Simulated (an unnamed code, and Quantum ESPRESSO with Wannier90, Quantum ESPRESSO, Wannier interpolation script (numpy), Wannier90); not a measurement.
# Do two codes agree on the Hall response of CrTe?

Aim: run one cell of CrTe through two programs and see how far the Hall conductivities agree.

Main program and level: unnamed code, and Quantum ESPRESSO with Wannier90; PBE, plane waves, spinors with spin–orbit coupling; Wannier interpolation.

**1. Set-up**

Symmetry: P6_3/mmc, No. 194, hexagonal system. The conventional cell has a = 3.981 Å, b = 3.981 Å, c = 6.211 Å, α = 90.00°, β = 90.00°, γ = 120.00°. Nearest to Cr lie 6 Te at 2.77 Å and 2 Cr at 3.11 Å. Nearest to Te lie 6 Cr at 2.77 Å. Farther neighbours and most contacts between anions are not listed.

The cell is taken from the Crystallography Open Database. 

**2. Self-consistent run, the unnamed code**

Without spin–orbit coupling the anomalous Hall conductivity of a collinear magnet vanishes, so the run uses two-component states. It also sets the energy scale for the windows of the Wannier step. With the coupling on, the direction of the moments lowers the symmetry and decides which components may be finite. A path through the zone is solved too, as a test for the model.

Starting order: parallel moments, majority spin along (0.00, 0.00, 1.00).

input.yaml reads:

```yaml
crystal:
  lattice:
    - [3.981, 0.0, 0.0]
    - [-1.9905, 3.4476471325, 0.0]
    - [0.0, 0.0, 6.211]
  atoms:
    - { symbol: Cr, position: [0.0, 0.0, 0.0], spin: 3.0, spin_axis: [0.0, 0.0, 1.0] }
    - { symbol: Cr, position: [0.0, 0.0, 0.5], spin: 3.0, spin_axis: [0.0, 0.0, 1.0] }
    - { symbol: Te, position: [0.3333333333, 0.6666666667, 0.25] }
    - { symbol: Te, position: [0.6666666667, 0.3333333333, 0.75] }
kpoints:
  mp_grid: { grid: [6, 6, 4] }
  band_path:
    path:
      - [0.0, 0.0, 0.0]
      - [0.5, 0.0, 0.0]
      - [0.3333333333, 0.3333333333, 0.0]
      - [0.0, 0.0, 0.0]
      - [0.0, 0.0, 0.5]
      - [0.5, 0.0, 0.5]
    npoints: 15
scf:
  occupations: { method: fermi_dirac, width: 0.05 }
  n_extra_bands: 18
  max_iter: 120
hamiltonian:
  xc: pbe
  pseudopotentials: { kind: nc_fr }
magnetization:
  noncollinear: true
  spin_orbit: true
basis:
  ecutwfc: 1020.0
output:
  write_bands: true
  eigenvalues: true
checkpoint:
  write: ck
```

The run is started by

```bash
> dft run input.yaml --threads 16 --pin off --max-ram 30720MiB --backend cpu --events-out ev --progress --plain --runs-dir out
```

Numbers of over 12 decimals in the logs are rounded to 6 here.

The log of the run:

```text
Warning: basis.ecutwfc = 1020 eV is below the records' recommended 1278.935154 eV, and the density's cutoff is lower with it unless basis.ecutrho_ratio is high enough to keep the records' density cutoff: compare with a run at a higher cutoff
scf.n_extra_bands = 18 over 60 filled bands (N_el = 60.0): the run solves 78 bands
Engine: dft, aarch64-unknown-linux-gnu
Pseudopotentials: kind: nc_fr
[...]
k-point 0: bands = [... 56 lower, 12.9749, 13.3687, 13.3776, 13.3873, 13.4272, 14.2803, 14.2885, 14.4933, ... 14 higher]
  k-point 1: bands = [... 56 lower, 12.4869, 12.9426, 13.3660, 13.7603, 14.0032, 14.4313, 14.4388, 15.0733, ... 14 higher]
  k-point 2: bands = [... 56 lower, 12.2689, 12.2689, 14.4284, 14.4284, 14.7712, 14.7712, 14.8105, 14.8105, ... 14 higher]
  k-point 20: bands = [... 56 lower, 12.4951, 12.5495, 12.6002, 12.6211, 14.7694, 14.7757, 15.0702, 15.0743, ... 14 higher]
[key lines of the parts left out:]
SCF converged after 12 iterations
Magnetization: |M| = 7.5035 μB,  M = (+0.0000, +0.0000, +7.5035) μB
Free energy (F): -10543.172962 eV
Fermi energy:    13.685777 eV
```

Run time: 40 s. Hardware: 16 threads of Arm Neoverse V2, shared host; peak memory 5.5 GiB; 9.8 min of CPU time.

Numbers from this step:

- Fermi energy: 13.69 eV
- magnetization: 7.503 μB

The run ends ferromagnetic, in the typed pattern.

The cutoff lies under the one recommended for these potentials, to save time; total energies need not be converged at it.

**3. Wannier functions**

The dense sums are done on a tight-binding model made from this coarse mesh. The frozen window covers the Fermi energy, where the model has to be best; the outer window reaches high to give the trial orbitals states to project on.

Trial orbitals: Cr 4s, Cr 3d, Te 5s and Te 5p (40 spinor functions). The windows are counted from the Fermi energy of the run before: outer to 12.1 eV above it, frozen to 3.0 eV.

input.yaml, the sections that differ from step 2:

```yaml
kpoints:
  mp_grid: { grid: [6, 6, 4] }
checkpoint:
  read: ck
  post_process_only: true
output:
  wannier:
    kmesh: [4, 4, 3]
    projections:
      - { species: Cr, l: s, shell: 4 }
      - { species: Cr, l: d, shell: 3 }
      - { species: Te, l: s, shell: 5 }
      - { species: Te, l: p, shell: 5 }
    seedname: w
    disentanglement:
      window: [-0.19, 25.76]
      frozen_window: [-0.19, 16.69]
      conv_tol: 1.0e-07
      mix: 1.0
    minimise: true
    conv_tol: 1.0e-05
    max_iter: 1500
    write_tb: true
    ahc: { kmesh: [12, 12, 9], sigma_tolerance_s_per_cm: 25.0 }
# crystal, scf, hamiltonian, magnetization, basis: as in step 2
```

The log of the run:

```text
[...]
Crystal: 4 atoms, lattice volume = 85.246 Å³
Basis set: ecut = 1020 eV, 6303 PW (Γ)
Bands: 78, of which v1, the nominal top of the filled ones, is band 60 counted from 1 (59 counted from 0)
Symmetry: 12 space group operations + 12 with time reversal
[...]
k-points: 21 of 144 (time reversal used)
Projection manifold: j_resolved (fully-relativistic pseudo-atomic orbitals)
[...]
WARN: <dir> 1512 periodic images of 1342 elements of H(R) lie 4.88e-4 to 1.95e-3 Å beyond their element's nearest image, near the 9.77e-4 Å window within which an element is shared among its images; whether they share it moves the interpolated H(k) by 1.7e-1 eV (Frobenius norm, root mean square over the Brillouin zone); at the model's own mesh points H(k) does not change
[key lines of the parts left out:]
Magnetization: |M| = 7.5035 μB,  M = (-0.0000, +0.0000, +7.5035) μB
Free energy (F): -10543.172962 eV
Fermi energy:    13.685777 eV
```

It took 52 s on 16 threads; peak memory 3.6 GiB.

This step gave:

```
gauge-invariant spread                         : 59.20 Å²
total spread                                   : 75.85 Å²
line searches of the spread                    : 210
subspace iterations                            : 64
mean miss of frozen states between mesh points : 0.01605 eV
```

The run warns that some states missed the solver's threshold; the test on the path below shows whether that reached the model.

**4. Berry-phase sums**

Now the model is summed over the zone. Several meshes show the convergence; the finer ones use the symmetry of the state to skip equivalent points.

A script picks the subspace from the projections, lowers the spread by a short descent, and takes spin and orbital operators from the orthonormalised projections. Pairs of states closer than 0.02 eV are damped in the spin and orbital sums (the key broadening serves the optics alone). Meshes are rounded to multiples of the Wannier mesh, and the results are averaged over the point group, which imposes its zeros and equalities. The tops of the windows are set anew from the energies on the Wannier mesh. Vectors are given as (σ_yz, σ_zx, σ_xy). The axis is that of the majority spin, which the programs print as a positive magnetization (up less down electrons); the magnetic moment of electrons points against their spin, so papers that count along it give the other sign.

berry.in reads:

```
seed = w
model = projections
fermi_energy = 13.68578
temperature = 300
threads = 16
electrons = 24
moments = 0.000 0.000 3.208  -0.000 0.000 3.208  -0.000 -0.000 -0.015  -0.000 -0.000 -0.015
meshes = 24 24 18  56 56 42  84 84 63
reduce_mesh = true
outer_window = -0.19 25.54
frozen_window = -0.19 16.69
subspace_iterations = 15
spread_steps = 150
start = atomic
broadening = 0.2
plane = -0.0 -0.5 -0.5  0 1 0  0 0 1
plane_points = 61
node_window = 0.2
node_mesh = 10
tight_binding_limit = true
bands_file = bands.tsv
path = 0 0 0  0.5 0 0  0.33333333 0.33333333 0  0 0 0  0 0 0.5  0.5 0 0.5
check_window = 1.5
```

The run is started by

```bash
> python berry.py berry.in
```

The log of the run:

```text
Wannier interpolation of Berry-phase quantities

 bands 102, functions 40, k-points 48 (4 4 3), neighbours 8
 states in the outer window: 54 to 65; frozen: 34 to 37
 subspace: Omega_I = 59.0742 A^2 after 15 iterations; least singular value of the projections 2.38e-11; spread descent 150 steps; share on the trial orbitals 0.9771
 total spread 74.6724 A^2
   n      centre (A)                     spread (A^2)
   1   -0.0001   -0.0003   -0.0026     4.0077
   2    0.0000    0.0000    0.0056     4.7622
   3    0.0000    0.0002    3.1028     4.0368
   4    0.0000   -0.0003    3.1083     4.7938
   5    0.0004   -0.0003    0.0001     0.9013
   6   -0.0002    0.0000   -0.0001     1.4822
[...]
sums are averaged over 24 operations of the point group (12 with time reversal)
 Fermi level of the model for 24 electrons at 300 K: 13.6816 eV (-4 meV from the typed one)

 bands on the path within 1.5 eV of the Fermi level: miss against the run's own, r.m.s. 47.6 meV, largest 328 meV (1450 levels)
 model ready after 19 s

 anomalous Hall conductivity at the Fermi level (S/cm)
   mesh            T = 0: yz          zx          xy    |  T: yz          zx          xy       seconds   points summed
   24   24   18          0.0         0.0       121.0  |         0.0         0.0       114.9       3.7     10368
   56   56   42          0.0         0.0       289.3  |         0.0         0.0       184.4       3.3      9216
   84   84   63          0.0         0.0       214.4  |         0.0         0.0       192.8       8.5     25344
 mesh 24 24 18: spin Hall z:xy x:yz y:zx      -6.7     167.7     244.3; orbital     583.7     526.2     929.6; Nernst   0.000   0.000  -2.146
 mesh 56 56 42: spin Hall z:xy x:yz y:zx     -34.3     187.2     256.9; orbital     588.0     511.2     909.4; Nernst   0.000   0.000  -1.863
 mesh 84 84 63: spin Hall z:xy x:yz y:zx     -36.8     187.5     256.8; orbital     592.3     501.5     910.6; Nernst   0.000   0.000  -2.102
 without the off-diagonal position elements, mesh 56 56 42, at T:         0.0         0.0       190.4
 largest part removed by the averaging on the shifted mesh 24 24 18 (noise of model and mesh): ahc 62, shc 31, ohc 55

 at the Fermi level, T = 300 K: states below 24.000, density of states 2.374 /eV a cell
 anomalous Nernst conductivity yz zx xy (A/(m K)):     0.000     0.000    -2.102
 plasma energies xx yy zz (eV):    3.754    3.754    4.638
 spin moment of the model (muB):    0.000    0.000    7.396
 orbital moment about the atoms (muB):   0.0000   0.0000  -0.0049
 spin Hall conductivity ((hbar/e) S/cm); rows current, columns field
   x         0.0        0.0        0.0
             0.0        0.0      187.5
             0.0     -256.8        0.0
   y         0.0        0.0     -187.5
             0.0        0.0        0.0
           256.8        0.0        0.0
   z         0.0      -36.8        0.0
            36.8        0.0        0.0
             0.0        0.0        0.0
 orbital (atom-centred) Hall conductivity ((hbar/e) S/cm); rows current, columns field
   x         0.0        0.0        0.0
             0.0        0.0      501.5
             0.0     -910.6        0.0
   y         0.0        0.0     -501.5
             0.0        0.0        0.0
           910.6        0.0        0.0
   z         0.0      592.3        0.0
          -592.3        0.0        0.0
             0.0        0.0        0.0
[...]
curvature map on 61 x 61 points: largest |Omega| x y z (A^2)     1162.0    15941.2    18328.4

 touching points of neighbouring bands within 0.2 eV: 19 found (9 s; the search isn't exhaustive)
    k (fractional)              lower band  E-EF (eV)  Chern number
  -0.1415  -0.2620   0.0087       24       0.050 line or unresolved
  -0.2932  -0.1096   0.0481       24      -0.098 line or unresolved
  -0.4165   0.4170  -0.4399       24       0.117 line or unresolved
   0.0957  -0.3814  -0.0846       24      -0.131 line or unresolved
  -0.3905  -0.4072  -0.1292       24       0.031 line or unresolved
  -0.4803   0.4785   0.4343       24       0.118 line or unresolved
  -0.3729   0.4927   0.2850       24       0.158 line or unresolved
   0.4953   0.0017   0.4335       24       0.118 line or unresolved
  -0.0024   0.4480   0.4392       24       0.121 line or unresolved
  -0.2833   0.3973   0.0101       24      -0.083 line or unresolved
   0.3937   0.0149  -0.3567       24      -0.095 line or unresolved
   0.4068   0.2591   0.0036       24      -0.080 line or unresolved
   0.3926  -0.2665  -0.0371       24      -0.009 line or unresolved
   0.3819   0.3584  -0.0002       24      -0.140 line or unresolved
   0.3672   0.3747   0.0123       24      -0.140 line or unresolved
   0.2160   0.3939  -0.0768       24      -0.036 line or unresolved
  -0.2481  -0.3135  -0.0008       24      -0.034 line or unresolved
   0.0144   0.3434  -0.4810       24       0.069       -1
  -0.0105   0.3569  -0.4954       24       0.062       -1

 done after 53 s
```

Wall time 53 s (16 threads); peak memory 0.4 GiB.

The model follows the run's bands within 1.5 eV of the Fermi energy to 48 meV r.m.s. and 328 meV at worst, inside the 50 and 400 meV that were set as limits.

On the meshes from coarse to fine the Hall conductivity along the spin axis at 300 K reads 115, 184 and 193 S/cm. The last step changes it by about 4 %.

On the meshes from coarse to fine the spin Hall component z:xy at 300 K reads -7, -34 and -37 (hbar/e) S/cm. The last step changes it by about 7 %.

T = 300 K, mesh [84, 84, 63]. Table of anomalous Hall conductivity, xy by shift of the Fermi energy, zero at the neutral filling:

```tsv
shift of the Fermi energy (eV)	anomalous Hall conductivity, xy (S/cm)
-1.50	94.5
-1.40	-394
-1.35	-549
-1.25	-313
-1.20	-216
-1.10	-196
-1.00	-349
-0.95	-466
-0.85	-611
-0.75	-362
-0.70	-259
-0.60	-260
-0.55	-359
-0.45	-341
-0.35	-165
-0.30	-200
-0.20	-309
-0.10	-141
-0.05	24.3
0.00	193
0.05	321
0.10	320
0.20	-115
0.30	-431
0.35	-536
0.45	-533
0.55	-535
0.60	-521
0.70	-447
0.75	-492
0.85	-712
0.95	-1075
1.00	-1192
1.10	-1128
1.20	-914
1.25	-859
1.35	-629
1.40	-450
1.50	-507
```

T = 300 K, mesh [84, 84, 63]. Spin Hall conductivity, z:xy against shift of the Fermi energy, zero at the neutral filling:

```tsv
shift of the Fermi energy (eV)	spin Hall conductivity, z:xy ((hbar/e) S/cm)
-1.50	250
-1.40	451
-1.35	458
-1.25	274
-1.20	201
-1.10	157
-1.00	215
-0.95	267
-0.85	349
-0.75	236
-0.70	183
-0.60	156
-0.55	182
-0.45	172
-0.35	102
-0.30	118
-0.20	156
-0.10	110
-0.05	54.6
0.00	-36.8
0.05	-131
0.10	-140
0.20	39.6
0.30	190
0.35	238
0.45	249
0.55	238
0.60	226
0.70	222
0.75	225
0.85	202
0.95	165
1.00	150
1.10	130
1.20	96.8
1.25	74.7
1.35	53.6
1.40	59.1
1.50	52.5
```

**5. Self-consistent run, Quantum ESPRESSO**

The second program starts from the same cell and the same pattern of moments (typed as fractions of the valence charge, somewhat larger).

Starting order: parallel moments, majority spin along (0.00, 0.00, 1.00).

scf.in reads:

```
&control
  calculation = 'scf', prefix = 'w', outdir = './tmp', pseudo_dir = './pseudo'
/
&system
  ibrav = 0, nat = 4, ntyp = 2
  ecutwfc = 80
  occupations = 'smearing', smearing = 'fd', degauss = 0.003675
  nbnd = 79
  noncolin = .true., lspinorb = .true.
  starting_magnetization(1) = 0.321, angle1(1) = 0.0000, angle2(1) = 0.0000
/
&electrons
  conv_thr = 1e-09, mixing_beta = 0.4, mixing_mode = 'plain', electron_maxstep = 100
/
CELL_PARAMETERS angstrom
 3.98100000 0.00000000 0.00000000
 -1.99050000 3.44764713 0.00000000
 0.00000000 0.00000000 6.21100000
ATOMIC_SPECIES
 Cr 1.0 Cr.upf
 Te 1.0 Te.upf
ATOMIC_POSITIONS crystal
 Cr 0.00000000 0.00000000 0.00000000
 Cr 0.00000000 0.00000000 0.50000000
 Te 0.33333333 0.66666667 0.25000000
 Te 0.66666667 0.33333333 0.75000000
K_POINTS automatic
 6 6 4 0 0 0
```

The run is started by

```bash
> OMP_NUM_THREADS=1 mpirun -n 16 pw.x -nk 8 -in scf.in > scf.out
```

The log of the run:

```text
[excerpt: banner, timings and solver notes left out]
Program PWSCF v.7.5 starts
     bravais-lattice index     =            0
     lattice parameter (alat)  =       7.5230  a.u.
     unit-cell volume          =     575.2718 (a.u.)^3
     number of atoms/cell      =            4
     number of atomic types    =            2
     number of electrons       =        60.00
     number of Kohn-Sham states=           79
[...]
Called by *egterg:
     Called by h_psi:
     General routines
     Parallel routines
=------------------------------------------------------------------------------=
   JOB DONE.
=------------------------------------------------------------------------------=
=------------------------------------------------------------------------------=
   JOB DONE.
=------------------------------------------------------------------------------=
[key lines of the parts left out:]
total magnetization       =     0.00     0.00     7.51 Bohr mag/cell
!    total energy              =    -775.23104779 Ry
the Fermi energy is    13.6928 ev
convergence has been achieved in  11 iterations
```

This step gave:

* Fermi energy: 13.69 eV
* magnetization: 0, 0, 7.51 μB
* absolute magnetization: 7.96 μB

The run ends ferromagnetic, in the typed pattern.

**6. Non-self-consistent run**

This interface needs every point of a uniform mesh, without symmetry, and many empty states for the outer window.

nscf.in reads:

```
&control
  calculation = 'nscf', prefix = 'w', outdir = './tmp', pseudo_dir = './pseudo', verbosity = 'low'
/
&system
  ibrav = 0, nat = 4, ntyp = 2
  ecutwfc = 80
  occupations = 'smearing', smearing = 'fd', degauss = 0.003675
  nbnd = 98
  noncolin = .true., lspinorb = .true.
  starting_magnetization(1) = 0.321, angle1(1) = 0.0000, angle2(1) = 0.0000
  nosym = .true., noinv = .true.
/
&electrons
  conv_thr = 1e-09, mixing_beta = 0.4, mixing_mode = 'plain', electron_maxstep = 100, diago_full_acc = .true.
/
CELL_PARAMETERS angstrom
 3.98100000 0.00000000 0.00000000
 -1.99050000 3.44764713 0.00000000
 0.00000000 0.00000000 6.21100000
ATOMIC_SPECIES
 Cr 1.0 Cr.upf
 Te 1.0 Te.upf
ATOMIC_POSITIONS crystal
 Cr 0.00000000 0.00000000 0.00000000
 Cr 0.00000000 0.00000000 0.50000000
 Te 0.33333333 0.66666667 0.25000000
 Te 0.66666667 0.33333333 0.75000000
K_POINTS crystal
48
 0.0000000000 0.0000000000 0.0000000000 0.02083333
 0.0000000000 0.0000000000 0.3333333333 0.02083333
 0.0000000000 0.0000000000 0.6666666667 0.02083333
 ... (the rest of the uniform mesh)
```

The run is started by

```bash
> OMP_NUM_THREADS=1 mpirun -n 16 pw.x -nk 8 -in nscf.in > nscf.out
```

The log of the run:

```text
[excerpt: banner, timings and solver notes left out]
[banner, memory and clock lines left out]
     bravais-lattice index     =            0
     lattice parameter (alat)  =       7.5230  a.u.
     unit-cell volume          =     575.2718 (a.u.)^3
     number of atoms/cell      =            4
     number of atomic types    =            2
     number of electrons       =        60.00
     number of Kohn-Sham states=           98
     kinetic-energy cutoff     =      80.0000  Ry
     charge density cutoff     =     320.0000  Ry
[...]
15.1641  15.3922  15.5549  15.7113  15.9575  16.2251  16.7664  17.1410
    17.2927  17.4287  18.4524  18.6914  19.1457  19.2302  20.0060  20.1339
    20.2288  20.6290  20.8958  21.2403  21.4652  22.0818  22.3655  22.7780
    24.1555  24.7476  25.7811  26.1205  26.2003  26.5043  26.9774  27.0424
    27.6537  27.8903
     the Fermi energy is    13.7370 ev
     (compare with:    13.6928 eV, computed in scf)
     XML data file, pseudopotentials, collected wavefunctions
```

**7. The interface to Wannier90**

Overlaps between neighbouring points give spreads and the position operator; the spin matrices serve the spin current.

pw2wan.in reads:

```
&inputpp
  outdir = './tmp', prefix = 'w', seedname = 'w'
  write_mmn = .true., write_amn = .true., write_spn = .true., spn_formatted = .true.
/
```

The run is started by

```bash
> OMP_NUM_THREADS=1 mpirun -n 16 pw2wannier90.x -in pw2wan.in > pw2wannier90.out
```

The log of the run:

```text
[excerpt: banner, timings and solver notes left out]
[banner, memory and clock lines left out]
     Reading nscf_save data
     ./tmp/w.save/
     IMPORTANT: XC functional enforced from input :
     Exchange-correlation= PBE
                           (   1   4   3   4   0   0   0)
     Any further DFT definition will be discarded
     Please, verify this is what you really want
     Reading collected, re-writing distributed wavefunctions
      Spin CASE ( non-collinear )
  Wannier mode is: standalone
  -----------------
  *** Reading nnkp
  -----------------
[...]
0.000000    0.000000    0.000000  2  1  1    1.000000
[... cut ...]
  *** Compute  A projections
  Number of local k points =       48
  AMN calculated
  ---------------
  *** Compute  M
  ---------------
  Number of local k points =       48
  MMN calculated
  ------------------
  *** Compute  Spin
  ------------------
  Number of local k points =       48
  SPIN calculated
  *** Orbital terms are not computed
  *** SHC terms are not computed
  ----------------
  *** Write bands
  ----------------
  *** Plot info is not printed
  *** Parity info is not printed
  ------------
  *** Stop pp
  ------------
     Internal routines:
     Internal routines:
```

(Continued in part 2 of 2.)

[Logs and program files are shortened in this print: banners, set-up blocks, solver, clock and traceback lines can be left out without a mark of their own.]

[Logs are printed without paths, hosts, clocks, repeated set-up lines and the standing remarks that a program may print on its own settings, such as how far it seeks lower states.]

[Hosts, paths, dates, database ids (printed as entryN), source tags and the programs' standing remarks are cut or masked in the printed files.]

[Where a cell is said to come from a database of computed structures, the database is the Materials Project.]

[Lattice constants of own cells that a recipe calls measured were typed without a cited source.]
